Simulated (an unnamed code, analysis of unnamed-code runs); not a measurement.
**AlN (P6_3mc): Be_Al, q = −1**

Aim: the structure, spin and electronic states of Be_Al in AlN (P6_3mc) with charge −1. The model is a cell of 72 host atoms with 1 Al taken out and 1 Be put in.

Calculated with the unnamed code; plane-wave PAW DFT, PBE; relaxation and single points of a defect supercell at fixed charge in a uniform background.

### 1. Set-up

The cell holds 72 atoms: 35 Al, 36 N and 1 Be. Its edges and angles: a = 9.389 Å, b = 9.389 Å, c = 10.035 Å, α = 90.0°, β = 90.0°, γ = 120.0°. It derives from AlN (space group P6_3mc). Nearest the centre at fractional (0.444, 0.556, 0.500): Be34 at 0.00 Å, N11 at 1.90 Å, N43 at 1.90 Å, N35 at 1.90 Å, N40 at 1.91 Å, Al9 at 3.09 Å, Al13 at 3.09 Å, Al41 at 3.09 Å. The cell carries charge −1.

As a file:

```xyz
72
Lattice="9.3893 0.0000 0.0000 -4.6946 8.1313 0.0000 0.0000 0.0000 10.0348" Properties=species:S:1:pos:R:3 pbc="T T T"
Al    1.5649    0.9035    2.5049
Al    0.0000    1.8070    5.0136
N     1.5649    0.9035    4.4192
N     0.0000    1.8070    1.9104
Al    1.5649    0.9035    7.5223
Al    0.0000    1.8070   10.0310
N     1.5649    0.9035    9.4366
N     0.0000    1.8070    6.9279
Al    0.0000    3.6139    2.5049
Al   -1.5649    4.5174    5.0136
N     0.0000    3.6139    4.4192
N    -1.5649    4.5174    1.9104
Al    0.0000    3.6139    7.5223
Al   -1.5649    4.5174   10.0310
N     0.0000    3.6139    9.4366
N    -1.5649    4.5174    6.9279
Al   -1.5649    6.3244    2.5049
Al   -3.1298    7.2279    5.0136
N    -1.5649    6.3244    4.4192
N    -3.1298    7.2279    1.9104
Al   -1.5649    6.3244    7.5223
Al   -3.1298    7.2279   10.0310
N    -1.5649    6.3244    9.4366
N    -3.1298    7.2279    6.9279
Al    4.6946    0.9035    2.5049
Al    3.1298    1.8070    5.0136
N     4.6946    0.9035    4.4192
N     3.1298    1.8070    1.9104
Al    4.6946    0.9035    7.5223
Al    3.1298    1.8070   10.0310
N     4.6946    0.9035    9.4366
N     3.1298    1.8070    6.9279
Al    3.1298    3.6139    2.5049
Be    1.5649    4.5174    5.0136
N     3.1298    3.6139    4.4192
N     1.5649    4.5174    1.9104
Al    3.1298    3.6139    7.5223
Al    1.5649    4.5174   10.0310
N     3.1298    3.6139    9.4366
N     1.5649    4.5174    6.9279
Al    1.5649    6.3244    2.5049
Al    0.0000    7.2279    5.0136
N     1.5649    6.3244    4.4192
N     0.0000    7.2279    1.9104
Al    1.5649    6.3244    7.5223
Al    0.0000    7.2279   10.0310
N     1.5649    6.3244    9.4366
N     0.0000    7.2279    6.9279
Al    7.8244    0.9035    2.5049
Al    6.2595    1.8070    5.0136
N     7.8244    0.9035    4.4192
N     6.2595    1.8070    1.9104
Al    7.8244    0.9035    7.5223
Al    6.2595    1.8070   10.0310
N     7.8244    0.9035    9.4366
N     6.2595    1.8070    6.9279
Al    6.2595    3.6139    2.5049
Al    4.6946    4.5174    5.0136
N     6.2595    3.6139    4.4192
N     4.6946    4.5174    1.9104
Al    6.2595    3.6139    7.5223
Al    4.6946    4.5174   10.0310
N     6.2595    3.6139    9.4366
N     4.6946    4.5174    6.9279
Al    4.6946    6.3244    2.5049
Al    3.1298    7.2279    5.0136
N     4.6946    6.3244    4.4192
N     3.1298    7.2279    1.9104
Al    4.6946    6.3244    7.5223
Al    3.1298    7.2279   10.0310
N     4.6946    6.3244    9.4366
N     3.1298    7.2279    6.9279
```

The host's dielectric constants go in as inputs: (4.49, 4.49, 4.72) for the electrons alone, (8.15, 8.15, 9.65) with the ions, computed on the host (DFPT, PBEsol, on the r2SCAN cell), and a cell off the functional's own equilibrium shifts the ionic part.

The cell's shortest repeat is 9.4 Å.

### 2. Relaxation, PBE

Random displacements of about 0.05 Å break the site symmetry at the start, so that the relaxation can reach a distorted minimum if there is one. Forces are taken at the zone centre alone. The cell holds 1 electron more than the neutral one, with a uniform background that keeps it neutral on the whole.

qm1.relax_smeared/input.yaml

```yaml
crystal:
  lattice:
    - [3.12975696, 3.0e-08, 0.0]
    - [-1.5648785, 2.71044902, 0.0]
    - [0.0, 0.0, 5.0174033]
  atoms:
    - { symbol: Al, position: [0.66666667, 0.33333333, 0.49923537] }
    - { symbol: Al, position: [0.33333333, 0.66666667, 0.99923537] }
    - { symbol: "N", position: [0.66666667, 0.33333333, 0.88076463] }
    - { symbol: "N", position: [0.33333333, 0.66666667, 0.38076463] }
  supercell: [3, 3, 2]
  defects: [{ substitution: { at: 33, symbol: Be } }]
total_charge: -1
basis:
  ecutwfc: 420
  xc_grid: 2
hamiltonian:
  xc: pbe
  pseudopotentials: { kind: paw, paw: { folder: soft_1 } }
kpoints:
  mp_grid: { grid: [1, 1, 1] }
scf:
  occupations: { method: fermi_dirac, width: 0.01 }
  max_iter: 80
output:
  forces: true
  charged_corrections: { epsilon: [4.49, 4.49, 4.72], static_epsilon: [8.15, 8.15, 9.65] }
relax:
  f_tol: 0.01
  max_steps: 80
  random_displacement: { amplitude: 0.05, seed: 6377 }
checkpoint:
  write: "../qm1.relax_smeared.run"
  compress: false
  write_wavefunctions: true
  write_every: 100000
```

The run is started by

```sh
$ dft run input.yaml --threads 4 --pin off --max-ram 7536MiB --backend cpu --events-out ev --progress --plain --runs-dir out
```

Numbers of over 12 decimals in the logs are rounded to 6 here.

Output:

```text
[... repeated set-up lines and file paths are left out, and long positions are rounded to six places ...]
Engine: dft, aarch64-unknown-linux-gnu
Pseudopotentials: kind: paw
Pseudopotential: Al, paw, valence charge 3, recommended cutoff 420 eV (normal), soft_1/Al.paw
Pseudopotential: N, paw, valence charge 5, recommended cutoff 420 eV (normal), soft_1/N.paw
Pseudopotential: Be, paw, valence charge 2, recommended cutoff 420 eV (normal), soft_1/Be.paw
Functional definition: PBE
  parameter kappa = 0.804
  parameter beta = 0.066725
  exchange = pbe_x(kappa = kappa, mu = beta*pi^2/3)
  correlation = pbe_c(beta = beta)
Crystal: 72 atoms, lattice volume = 766.132 Å³
Basis set: ecut = 420 eV, 14913 PW (Γ), exchange–correlation on 128×128×144 points (8 copies of the dense FFT grid, shifted against one another)
Bands: 216, of which v1, the nominal top of the filled ones, is band 144 counted from 1 (143 counted from 0)
Symmetry: 1 space group operations
k-points: 1
Non-local potential: Al, projectors of the file, l = 0: 2, l = 1: 2, l = 2: 1
Non-local potential: N, projectors of the file, l = 0: 2, l = 1: 2, l = 2: 1
Non-local potential: Be, projectors of the file, l = 0: 2, l = 1: 2, l = 2: 1
PAW form: soft (Blöchl's): semilocal exchange-correlation on the pseudo side does not see the compensation charge
PAW one-centre angular grid: Al, 110 points (default); XC on 64 Gauss nodes
PAW one-centre angular grid: N, 110 points (default); XC on 64 Gauss nodes
PAW one-centre angular grid: Be, 110 points (default); XC on 64 Gauss nodes
Initial density: superposition of atomic densities (chi_scale 0.1, normalization cell, long waves kept (reshape's long-wave potential 0.07 eV rms))
Initial wavefunctions: pseudopotential atomic-orbital guess
Functional: x = pbe(κ = 0.804, μ = 0.219515), c = pbe(β = 0.066725)
SCF iter   1: F=—  HF=-32862.101608 eV  |F-HF|=—  |Δ(HF+E_count)|=         —  Δρ=1.33e-1  dr2=1.69e2  ethr=3.10e-3  ⟨swp⟩=6.0  Hψ=954  notcnv=0  defer=7
preconditioner: auto → Resta (q_TF=auto, 2.318 Å⁻¹)  ε∞=3.7  [insulator: Δε(μ)=4.731 eV  Ē_g=13.984 eV  σ=0.010 eV  W_gap=1.00  n_scr=156 (ndim 8)  ℏωp=22.8 eV  f_vac=0.000  D(μ)=0.00/eV (n_scr^D=0)  ε∞_Penn≈3.7]
SCF iter   2: F=—  HF=-32814.359126 eV  |F-HF|=—  |Δ(HF+E_count)|=    4.77e1  Δρ=4.59e-2  dr2=9.30e0  ethr=3.10e-3  ⟨swp⟩=3.0  Hψ=458  notcnv=0  defer=68
SCF iter   3: F=—  HF=-32812.950568 eV  |F-HF|=—  |Δ(HF+E_count)|=    1.41e0  Δρ=2.38e-2  dr2=2.72e0  ethr=3.10e-3  ⟨swp⟩=1.0  Hψ=249  notcnv=0  defer=68
SCF iter   4: F=—  HF=-32812.791207 eV  |F-HF|=—  |Δ(HF+E_count)|=   1.59e-1  Δρ=2.99e-3  dr2=6.29e-2  ethr=9.45e-4  ⟨swp⟩=2.0  Hψ=155  notcnv=0  defer=68
SCF iter   5: F=—  HF=-32812.794125 eV  |F-HF|=—  |Δ(HF+E_count)|=   2.92e-3  Δρ=1.31e-3  dr2=1.15e-2  ethr=2.19e-5  ⟨swp⟩=2.0  Hψ=365  notcnv=0  defer=68
SCF iter   6: F=—  HF=-32812.799136 eV  |F-HF|=—  |Δ(HF+E_count)|=   5.01e-3  Δρ=3.72e-4  dr2=9.61e-4  ethr=3.98e-6  ⟨swp⟩=2.0  Hψ=264  notcnv=0  defer=68
SCF iter   7: F=—  HF=-32812.800072 eV  |F-HF|=—  |Δ(HF+E_count)|=   9.37e-4  Δρ=2.08e-4  dr2=3.31e-4  ethr=3.34e-7  ⟨swp⟩=2.0  Hψ=296  notcnv=0  defer=68
SCF iter   8: F=—  HF=-32812.800029 eV  |F-HF|=—  |Δ(HF+E_count)|=   4.36e-5  Δρ=2.60e-5  dr2=3.45e-6  ethr=1.15e-7  ⟨swp⟩=2.0  Hψ=264  notcnv=0  defer=68
SCF iter   9: F=-32812.800031 eV  HF=-32812.800032 eV  |F-HF|=7.72e-7  |Δ(HF+E_count)|=   3.43e-6  Δρ=1.20e-5  dr2=1.05e-6  ethr=8.68e-10  ⟨swp⟩=3.0  Hψ=508  notcnv=0
SCF 1 converged in 9 iterations: F = -32812.800031 eV  dr2 = 1.05e-6
  greatest PAW one-centre occupation: 0.789 electrons in one spin orbital (limit 2), on the N atom at site 27 (counted from 0), in its partial waves of l = 0
relax step   1: F+E_penalty+E_count = -32812.80003134 eV  Δ(F+E_penalty+E_count) = +0.000e0 eV  max|allowed force component| = 2.604e0 eV/Å  Δτ_max = 0.0000 Å  (9 SCF iters, dr2 threshold 2.50e-6 eV, accepted)
[... the SCF cycles and remarks between the steps are left out from here to the last step ...]
relax step   2: F+E_penalty+E_count = -32814.54613773 eV  Δ(F+E_penalty+E_count) = -1.746e0 eV  max|allowed force component| = 1.077e0 eV/Å  Δτ_max = 0.0830 Å  (6 SCF iters, dr2 threshold 1.00e-4 eV, accepted)
relax step   3: F+E_penalty+E_count = -32815.14567387 eV  Δ(F+E_penalty+E_count) = -5.995e-1 eV  max|allowed force component| = 6.200e-1 eV/Å  Δτ_max = 0.0965 Å  (5 SCF iters, dr2 threshold 7.25e-5 eV, accepted)
relax step   4: F+E_penalty+E_count = -32815.17708124 eV  Δ(F+E_penalty+E_count) = -3.141e-2 eV  max|allowed force component| = 9.441e-2 eV/Å  Δτ_max = 0.0774 Å  (4 SCF iters, dr2 threshold 6.58e-5 eV, accepted)
relax step   5: F+E_penalty+E_count = -32815.17905918 eV  Δ(F+E_penalty+E_count) = -1.978e-3 eV  max|allowed force component| = 3.063e-2 eV/Å  Δτ_max = 0.0134 Å  (5 SCF iters, dr2 threshold 5.57e-7 eV, accepted)
SCF iter   1: F=—  HF=-32815.179465 eV  |F-HF|=—  |Δ(HF+E_count)|=         —  Δρ=6.10e-5  dr2=3.87e-5  ethr=1.82e-7  ⟨swp⟩=5.0  Hψ=502  notcnv=0  defer=63
SCF iter   2: F=—  HF=-32815.179132 eV  |F-HF|=—  |Δ(HF+E_count)|=   3.34e-4  Δρ=3.03e-5  dr2=8.76e-6  ethr=1.34e-8  ⟨swp⟩=3.0  Hψ=358  notcnv=0  defer=63
SCF iter   3: F=—  HF=-32815.179130 eV  |F-HF|=—  |Δ(HF+E_count)|=   2.18e-6  Δρ=1.11e-5  dr2=8.52e-7  ethr=3.04e-9  ⟨swp⟩=2.0  Hψ=277  notcnv=0  defer=63
SCF iter   4: F=-32815.179129 eV  HF=-32815.179129 eV  |F-HF|=1.91e-8  |Δ(HF+E_count)|=   1.64e-7  Δρ=2.80e-6  dr2=6.48e-8  ethr=3.47e-11  ⟨swp⟩=2.0  Hψ=653  notcnv=0
SCF 6 converged in 4 iterations: F = -32815.179129 eV  dr2 = 6.48e-8
relax step   6: F+E_penalty+E_count = -32815.17912946 eV  Δ(F+E_penalty+E_count) = -7.028e-5 eV  max|allowed force component| = 1.180e-3 eV/Å  Δτ_max = 0.0034 Å  (4 SCF iters, accepted)
NSCF: frozen V_eff on 1 k-points
the band table was solved once a step of the walk had ended and its energy, with any forces and stress, was formed, with the checks that follow a solve (1109 applications of the Hamiltonian). They found nothing against the state; [...]
SCF converged after 4 iterations
Free energy (F): -32815.179129 eV
Harris-Foulkes:  -32815.179129 eV  (|F-HF|=1.91e-8)
Internal energy: -32815.179129 eV  (E = F + TS)
E sigma→0 (E₀):  -32815.179129 eV
Fermi energy:    8.964431 eV
--- Per-component energies (eV) ---
  E_band       = 497.002194
  E_kinetic    = 5627.226496
  E_local      = -7665.211924  (includes V_loc(G=0)·N_el)
  E_nonlocal   = 1589.128515
  E_hartree    = 2824.544232
  E_xc         = -3547.118589
  E_vxc        = -3841.308825  (∫ρ·V_xc dr)
  E_paw        = -21109.242773  (= ΣΔE_a)
  E_vpaw       = -861.952024  (= ΣTr[D̂ρ^β])
  E_aug_tail   = 0.031106  (compensation charges beyond the density's cutoff)
  E_ewald      = -10534.536192
  E_smearing   = -0.000000  (= −TS)
  E_closure    = 0.000000  (closes the sum)
  E_deformation_potential = -16.708544  (in the stress; not in F)
  Σ components = -32815.179129   (vs F -32815.179129, Δ=0.00e0)
--- Forces (eV/Å), atoms counted from 1 ---
  atom   1  Al     0.00014583    -0.00032868    -0.00020761
  atom   2  Al     0.00028246    -0.00006728     0.00033427
  [... 6 atoms left out ...]
  atom   9  Al    -0.00017102    -0.00017245    -0.00037543
  [... 1 atom left out ...]
  atom  11  N     -0.00049676    -0.00021666     0.00016178
  [... 1 atom left out ...]
  atom  13  Al    -0.00035322    -0.00006695     0.00007411
  [... 19 atoms left out ...]
  atom  33  Al     0.00019071    -0.00000278    -0.00033327
  atom  34  Be     0.00019790    -0.00011387    -0.00116426
  atom  35  N      0.00020647    -0.00010596     0.00015413
  [... 4 atoms left out ...]
  atom  40  N     -0.00008569     0.00001301     0.00117779
  atom  41  Al     0.00002597     0.00019746    -0.00042422
  [... 1 atom left out ...]
  atom  43  N     -0.00003495     0.00048362     0.00011621
  [... 1 atom left out ...]
  atom  45  Al    -0.00018883     0.00024265     0.00005897
  [... 27 atoms left out ...]
  max |Σ_I F_I| component: 1.94e-4 eV/Å
--- Charged-cell corrections in eV (Makov–Payne, q = -1.000 e, ε = [8.150, 8.150, 9.650]) ---
  F (periodic)     = -32815.179129  (uncorrected; the corrections below are reported, never added to it)
  E_corr1          = +0.260789  (monopole, q²α_M/2ε̄L, of the cell on which ε is isotropic)
  F Makov-Payne    = -32814.918340  (F + E_corr1; no measured alignment; for a localised charge, not one spread in a band: unchecked)
  no potential alignment in this run, which stands beside a crystal: run the host's input off dft write-host-input, and read the two finished runs by dft place-levels (neither reads a slab, a wire or a sheet, whose cell leaves a vacuum)
--- Band table (eV) ---
  k-point 0: bands = ["-8.1658", "-7.3266", "-7.2693", "-7.0335", [... 208 left out ...] "17.0943", "17.2898", "17.4158", "17.8235"]
--- Relaxed structure (6 steps of the walk, 6 accepted, 0 SCFs on fresh bases) ---
  F+E_penalty+E_count = -32815.17912946 eV   max|allowed force component| = 1.180e-3 eV/Å
  atoms:
    - { symbol: Al, position: [0.222085, 0.111225, 0.249496] }
    - { symbol: Al, position: [0.114261, 0.225950, 0.498587] }
    [... 6 atoms left out ...]
    - { symbol: Al, position: [0.225014, 0.445701, 0.253804] }
    [... 1 atom left out ...]
    - { symbol: N, position: [0.228140, 0.447263, 0.443111] }
    [... 1 atom left out ...]
    - { symbol: Al, position: [0.225412, 0.445899, 0.744832] }
    [... 19 atoms left out ...]
    - { symbol: Al, position: [0.553634, 0.445700, 0.253804] }
    - { symbol: Be, position: [0.444092, 0.555242, 0.501484] }
    - { symbol: N, position: [0.552072, 0.447262, 0.443110] }
    [... 4 atoms left out ...]
    - { symbol: N, position: [0.444095, 0.555241, 0.685565] }
    - { symbol: Al, position: [0.553632, 0.774320, 0.253804] }
    [... 1 atom left out ...]
    - { symbol: N, position: [0.552070, 0.771195, 0.443111] }
    [... 1 atom left out ...]
    - { symbol: Al, position: [0.553436, 0.773924, 0.744833] }
    [... 27 atoms left out ...]
```

Elapsed: 22 s, on 4 threads of Arm Neoverse V1, shared host; peak memory 0.93 GiB.

Relaxation path:

| step | energy less that of the first step (eV) | largest force component (eV/Å) |
| --- | --- | --- |
| 1 | 0.0000 | 2.6041 |
| 2 | -1.7461 | 1.0773 |
| 3 | -2.3456 | 0.6200 |
| 4 | -2.3771 | 0.0944 |
| 5 | -2.3790 | 0.0306 |
| 6 | -2.3791 | 0.0012 |

The atoms that moved most (Å, from the sites as typed, ahead of the random displacement, the mean shift of all atoms taken out):

| atom | dx | dy | dz | length |
| --- | --- | --- | --- | --- |
| N11 | 0.044 | 0.025 | 0.030 | 0.059 |
| N43 | 0.000 | -0.051 | 0.030 | 0.059 |
| N35 | -0.044 | 0.025 | 0.030 | 0.059 |
| Al13 | 0.025 | 0.014 | -0.046 | 0.054 |
| Al45 | 0.000 | -0.029 | -0.046 | 0.054 |
| Al37 | -0.025 | 0.014 | -0.046 | 0.054 |
| Al9 | 0.022 | 0.013 | 0.044 | 0.051 |
| Al41 | 0.000 | -0.026 | 0.044 | 0.051 |

The largest force component ends at 0.0012 eV/Å, within the tolerance of 0.01 eV/Å. The energy fell by 2.38 eV, counted from the randomly displaced start.

Neighbours of Be34 at the end:

```
atom  distance (Å)
 N40         1.847
 N11         1.851
 N43         1.851
 N35         1.851
Al13         3.021
Al45         3.021
Al37         3.021
Al41         3.058
 Al9         3.058
Al33         3.058
Al42         3.094
Al10         3.094
Al66         3.094
 Al2         3.094
Al26         3.094
Al58         3.094
```

[end of part 1 of 2]

[Logs are printed without paths, hosts, clocks, repeated set-up lines and the standing remarks that a program may print on its own settings, such as how far it seeks lower states.]

[Hosts, paths, dates, database ids (printed as entryN), source tags and the programs' standing remarks are cut or masked in the printed files.]

[A defect's name tells the site on which it was built; relaxed atoms can leave that site.]

[For some hosts the program warned that the k-mesh of the response run may be too coarse for force constants and the static dielectric constant; such warnings are not shown here.]
